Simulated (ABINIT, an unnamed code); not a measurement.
**LiH2N (P-42_1m): one start, several treatments of the self-energy**

Aim: compare treatments of exchange, screening and correlation for the gap of LiH2N (P-42_1m).

Main program and level: ABINIT 10.8.3; LDA and many-body steps on it, plane waves.

Most raw output is cut from this account.

## (1) Set-up

The structure is tetragonal, space group P-42_1m (No. 113). Conventional cell: a = 3.550 Å, b = 3.550 Å, c = 4.748 Å, α = 90.00°, β = 90.00°, γ = 90.00°. Nearest to Li lie 4 N at 2.06 Å. Nearest to H lie 1 N at 1.02 Å. Nearest to N lie 2 H at 1.02 Å and 4 Li at 2.06 Å. Farther neighbours and most contacts between anions are not listed.

The cell and positions are those that the Materials Project relaxed with its own functionals (PBE, PBE+U or r2SCAN), kept fixed.

## (2) Empty states on the mesh, 4×4×2 mesh, 115 bands

This step: ABINIT 10.8.3; DFT, LDA, plane waves, norm-conserving pseudopotentials.

The sums over transitions need many empty states on a uniform mesh; this step solves for them.

Contents of run.abi:

```
acell 3*1.0 Angstrom
rprim 
  3.549629640000 0.000000000000 0.000000000000
  0.000000000000 3.549629640000 0.000000000000
  0.000000000000 0.000000000000 4.747717750000
ntypat 3
znucl 3 1 7
natom 8
typat 1 1 2 2 2 2 3 3
xred 
  0.500000000000 0.500000000000 0.000000000000
  0.000000000000 0.000000000000 0.000000000000
  0.155680380000 0.655680380000 0.640877360000
  0.344319620000 0.155680380000 0.359122640000
  0.844319620000 0.344319620000 0.640877360000
  0.655680380000 0.844319620000 0.359122640000
  0.000000000000 0.500000000000 0.780522380000
  0.500000000000 0.000000000000 0.219477620000
pp_dirpath "pseudos"
pseudos "Li.upf, H.upf, N.upf"
ecut 36
ngkpt 4 4 2
nshiftk 1
shiftk 0 0 0
kptopt 1
chksymbreak 0
irdden 1
istwfk *1
nband 115
prtvol 0
optdriver 6
gwr_task "HDIAGO"
paral_kgb 0
occopt 1
indata_prefix "in"
outdata_prefix "out"
tmpdata_prefix "tmp"
```

Launch:

```sh
> OMP_NUM_THREADS=1 mpirun -n 4 abinit run.abi > log
```

It took 2.8 min on 4 MPI ranks of Intel Xeon Platinum 8259CL at 2.50GHz (Skylake/Cascade Lake), shared host; peak memory 4 GiB.

This step gave:

* gap: 3.308 eV
* k of the valence top: 0, 0, 0
* k of the conduction bottom: 0, 0, 0
* least direct gap: 3.308 eV
* k points computed: 12
* lowest point of the top converged band, above the valence top: 72.5605 eV

On this mesh the gap is 3.308 eV.

The density comes from a self-consistent run that is not shown.

## (3) Screening, 4×4×2 mesh, 49 bands, screening to 114.3 eV

The RPA dielectric matrix is built and inverted for each q.

This step: RPA screening on LDA, plane waves, norm-conserving pseudopotentials.

run.abi, as its differences from that of step 2:

```diff
@@ -26,10 +26,11 @@
 chksymbreak 0
-irdden 1
 istwfk *1
-nband 115
-prtvol 0
-optdriver 6
-gwr_task "HDIAGO"
-paral_kgb 0
 occopt 1
+irdwfk 1
+optdriver 3
+nband 49
+ecuteps 4.2
+inclvkb 2
+awtr 1
+symchi 1
 indata_prefix "in"
```

Wall time 25 s (4 MPI ranks); peak memory 0.89 GiB.

This step gave:

```yaml
eps_infinity_with_local_fields_on_this_mesh_along_the_program_s_q_direction: 2.792
the_same_without_local_fields: 3.107
plasma_frequency: 21.47 eV
plane_waves_in_the_screening_matrix: 157
```

Local fields lower ε∞ by 10 %. On a Γ-centred mesh this coarse the value itself is usually too large, while a short band sum pulls it down.

## (4) G0W0, Godby-Needs plasmon pole

The self-energy is evaluated for the states that the input lists, and the levels follow from it, in one-shot runs by the linearised quasiparticle equation.

This step: G0W0 on LDA, plane waves, norm-conserving pseudopotentials.

run.abi, as its differences from that of step 3:

```diff
@@ -29,8 +29,15 @@
 irdwfk 1
-optdriver 3
+optdriver 4
 nband 49
+gwcalctyp 0
+ecutsigx 36
+symsigma 1
+nkptgw 1
+kptgw 
+  0.0000000000 0.0000000000 0.0000000000
+bdgw 
+  9 12
 ecuteps 4.2
-inclvkb 2
-awtr 1
-symchi 1
+irdscr 1
+ppmodel 1
 indata_prefix "in"
```

Run time: 5 s. Hardware: 4 MPI ranks; peak memory 0.64 GiB.

This step gave:

| Item | Value |
| --- | --- |
| G0W0 gap on the points computed | 5.564 eV |
| starting gap on the mesh | 3.308 eV |
| k of the valence top | 0, 0, 0 |
| k of the conduction bottom | 0, 0, 0 |
| Z at the valence top | 0.795 |
| Z at the conduction bottom | 0.844 |
| least direct G0W0 gap on the computed points | 5.564 eV |

The gap on the mesh goes from 3.31 eV to 5.56 eV, a correction of +2.26 eV.

## (5) G0W0, von der Linden-Horsch plasmon pole

run.abi, as its differences from that of step 4:

```diff
@@ -41,3 +41,3 @@
 irdscr 1
-ppmodel 1
+ppmodel 3
 indata_prefix "in"
```

Elapsed: 4.7 s, on 4 MPI ranks; peak memory 0.53 GiB; 18 s of CPU time.

This step gave:

| Item | Value |
| --- | --- |
| G0W0 gap on the points computed | 5.702 eV |
| starting gap on the mesh | 3.308 eV |
| k of the valence top | 0, 0, 0 |
| k of the conduction bottom | 0, 0, 0 |
| Z at the valence top | 0.87 |
| Z at the conduction bottom | 0.901 |
| least direct G0W0 gap on the computed points | 5.702 eV |

Against G0W0 in ABINIT (4×4×2 mesh, 49 bands, screening to 114.3 eV, Godby-Needs plasmon pole), the gap moves by +0.138 eV.

## (6) G0W0, Engel-Farid plasmon pole

run.abi, as its differences from that of step 5:

```diff
@@ -41,3 +41,3 @@
 irdscr 1
-ppmodel 3
+ppmodel 4
 indata_prefix "in"
```

The job ended after 4.8 s (4 MPI ranks; peak memory 0.51 GiB).

This step gave:

```yaml
g0w0_gap_on_the_points_computed: 5.606 eV
starting_gap_on_the_mesh: 3.308 eV
k_of_the_valence_top: 0, 0, 0
k_of_the_conduction_bottom: 0, 0, 0
least_direct_g0w0_gap_on_the_computed_points: 5.606 eV
```

Against G0W0 in ABINIT (4×4×2 mesh, 49 bands, screening to 114.3 eV, Godby-Needs plasmon pole), the gap moves by +0.042 eV.

## (7) One-shot Hartree-Fock

This step: one-shot Hartree-Fock on LDA, plane waves, norm-conserving pseudopotentials.

run.abi, as its differences from that of step 6:

```diff
@@ -30,4 +30,4 @@
 optdriver 4
-nband 49
-gwcalctyp 0
+nband 14
+gwcalctyp 5
 ecutsigx 36
@@ -39,5 +39,4 @@
   9 12
-ecuteps 4.2
-irdscr 1
-ppmodel 4
+ixc_sigma 40
+fftgw 31
 indata_prefix "in"
```

The job ended after 3.9 s (4 MPI ranks; peak memory 0.44 GiB; 15 s of CPU time).

This step gave:

```
quasiparticle gap on the points computed              : 12.38 eV
starting gap on the mesh                              : 3.308 eV
k of the valence top                                  : 0, 0, 0
k of the conduction bottom                            : 0, 0, 0
least direct quasiparticle gap on the computed points : 12.38 eV
```

Against G0W0 in ABINIT (4×4×2 mesh, 49 bands, screening to 114.3 eV, Godby-Needs plasmon pole), the gap moves by +6.811 eV.

## (8) Screening, 4×4×2 mesh, 49 bands, screening to 114.3 eV

This step: RPA screening on LDA, plane waves, norm-conserving pseudopotentials.

run.abi, as its differences from that of step 7:

```diff
@@ -29,14 +29,14 @@
 irdwfk 1
-optdriver 4
-nband 14
-gwcalctyp 5
-ecutsigx 36
-symsigma 1
-nkptgw 1
-kptgw 
-  0.0000000000 0.0000000000 0.0000000000
-bdgw 
-  9 12
-ixc_sigma 40
-fftgw 31
+optdriver 3
+nband 49
+ecuteps 4.2
+inclvkb 2
+awtr 1
+symchi 1
+gwcalctyp 2
+nfreqre 16
+freqremax 40 eV
+nfreqim 8
+spmeth 1
+nomegasf 120
 indata_prefix "in"
```

Run time: 31 s. Hardware: 4 MPI ranks; peak memory 1.1 GiB; 2 min of CPU time.

This step gave:

| Quantity | Value |
| --- | --- |
| ε∞ with local fields, on this mesh, along the program's q direction | 2.801 |
| the same without local fields | 3.116 |
| plasma frequency | 21.47 eV |
| plane waves in the screening matrix | 157 |

## (9) G0W0, contour deformation

This step: G0W0 on LDA, plane waves, norm-conserving pseudopotentials.

run.abi, as its differences from that of step 8:

```diff
@@ -29,14 +29,14 @@
 irdwfk 1
-optdriver 3
+optdriver 4
 nband 49
+gwcalctyp 2
+ecutsigx 36
+symsigma 1
+nkptgw 1
+kptgw 
+  0.0000000000 0.0000000000 0.0000000000
+bdgw 
+  9 12
 ecuteps 4.2
-inclvkb 2
-awtr 1
-symchi 1
-gwcalctyp 2
-nfreqre 16
-freqremax 40 eV
-nfreqim 8
-spmeth 1
-nomegasf 120
+irdscr 1
 indata_prefix "in"
```

Run time: 4.4 s. Hardware: 4 MPI ranks; peak memory 0.6 GiB; 17 s of CPU time.

Numbers from this step:

```
G0W0 gap on the points computed              : 5.543 eV
starting gap on the mesh                     : 3.308 eV
k of the valence top                         : 0, 0, 0
k of the conduction bottom                   : 0, 0, 0
least direct G0W0 gap on the computed points : 5.543 eV
```

Against G0W0 in ABINIT (4×4×2 mesh, 49 bands, screening to 114.3 eV, Godby-Needs plasmon pole), the gap moves by −0.021 eV.

## (10) The runs together

Times are wall times on 4 MPI ranks of Intel Xeon Platinum 8259CL at 2.50GHz (Skylake/Cascade Lake), shared host, good to a factor of about two. A run's time includes the screening step that it read.

```tsv
run	mesh	bands	screening cutoff (eV)	DFT gap (eV)	gap on the mesh (eV)	direct (eV)	ε∞ used	time
G0W0, Godby-Needs plasmon pole	4×4×2	49	114.3	3.308	5.564	5.564	2.79	30 s
G0W0, von der Linden-Horsch plasmon pole	4×4×2	49	114.3	3.308	5.702	5.702	2.79	30 s
G0W0, Engel-Farid plasmon pole	4×4×2	49	114.3	3.308	5.606	5.606	2.79	30 s
one-shot Hartree-Fock	4×4×2	-	-	3.308	12.375	12.375	-	3.9 s
G0W0, contour deformation	4×4×2	49	114.3	3.308	5.543	5.543	2.80	35 s
```

## (11) Outcome

```yaml
g0w0_godby_needs_plasmon_pole: 5.564 eV
g0w0_von_der_linden_horsch_plasmon_pole: 5.702 eV
g0w0_engel_farid_plasmon_pole: 5.606 eV
one_shot_hartree_fock: 12.375 eV
g0w0_contour_deformation: 5.543 eV
known_limits: not at the basis limit; coarse k mesh
```

In words: G0W0, von der Linden-Horsch plasmon pole: +0.138 eV against G0W0, Godby-Needs plasmon pole. G0W0, Engel-Farid plasmon pole: +0.042 eV against G0W0, Godby-Needs plasmon pole. One-shot Hartree-Fock: +6.811 eV against G0W0, Godby-Needs plasmon pole. G0W0, contour deformation: −0.021 eV against G0W0, Godby-Needs plasmon pole. Bare exchange alone opens the gap to 12.38 eV; against G0W0, correlation takes back 6.81 eV. Bands and cutoff are finite, so the gap is not at the basis limit. The miss can reach some tenths of an eV and take either sign; the mesh is an error of its own. In the G0W0 runs levels were corrected at 1 k point alone, so a gap called «on the mesh» is the least over those, and an edge elsewhere would be missed. The 4×4×2 mesh is coarse for this cell, which bears on the long-range parts of exchange and screening.

[Paths, hosts, dates, memory and timing lines, banners, echoed tables and standing remarks are left out of the program output.]

[Logs are printed without paths, hosts, clocks, repeated set-up lines and the standing remarks that a program may print on its own settings, such as how far it seeks lower states.]

[Runs of the session that timed out or met a known fault of the program may be left out.]

[Hosts, paths, dates, database ids (printed as entryN), source tags and the programs' standing remarks are cut or masked in the printed files.]

[G0W0 gaps are taken among the corrected bands and points alone; a level outside them can change the order at an edge.]

[Where the unnamed code stands beside ABINIT at settings called matched, ABINIT's density can come from a denser mesh and the files from another edition; pairs whose starting gaps differed by over 0.03 eV were left out, so agreement reads better than it is.]
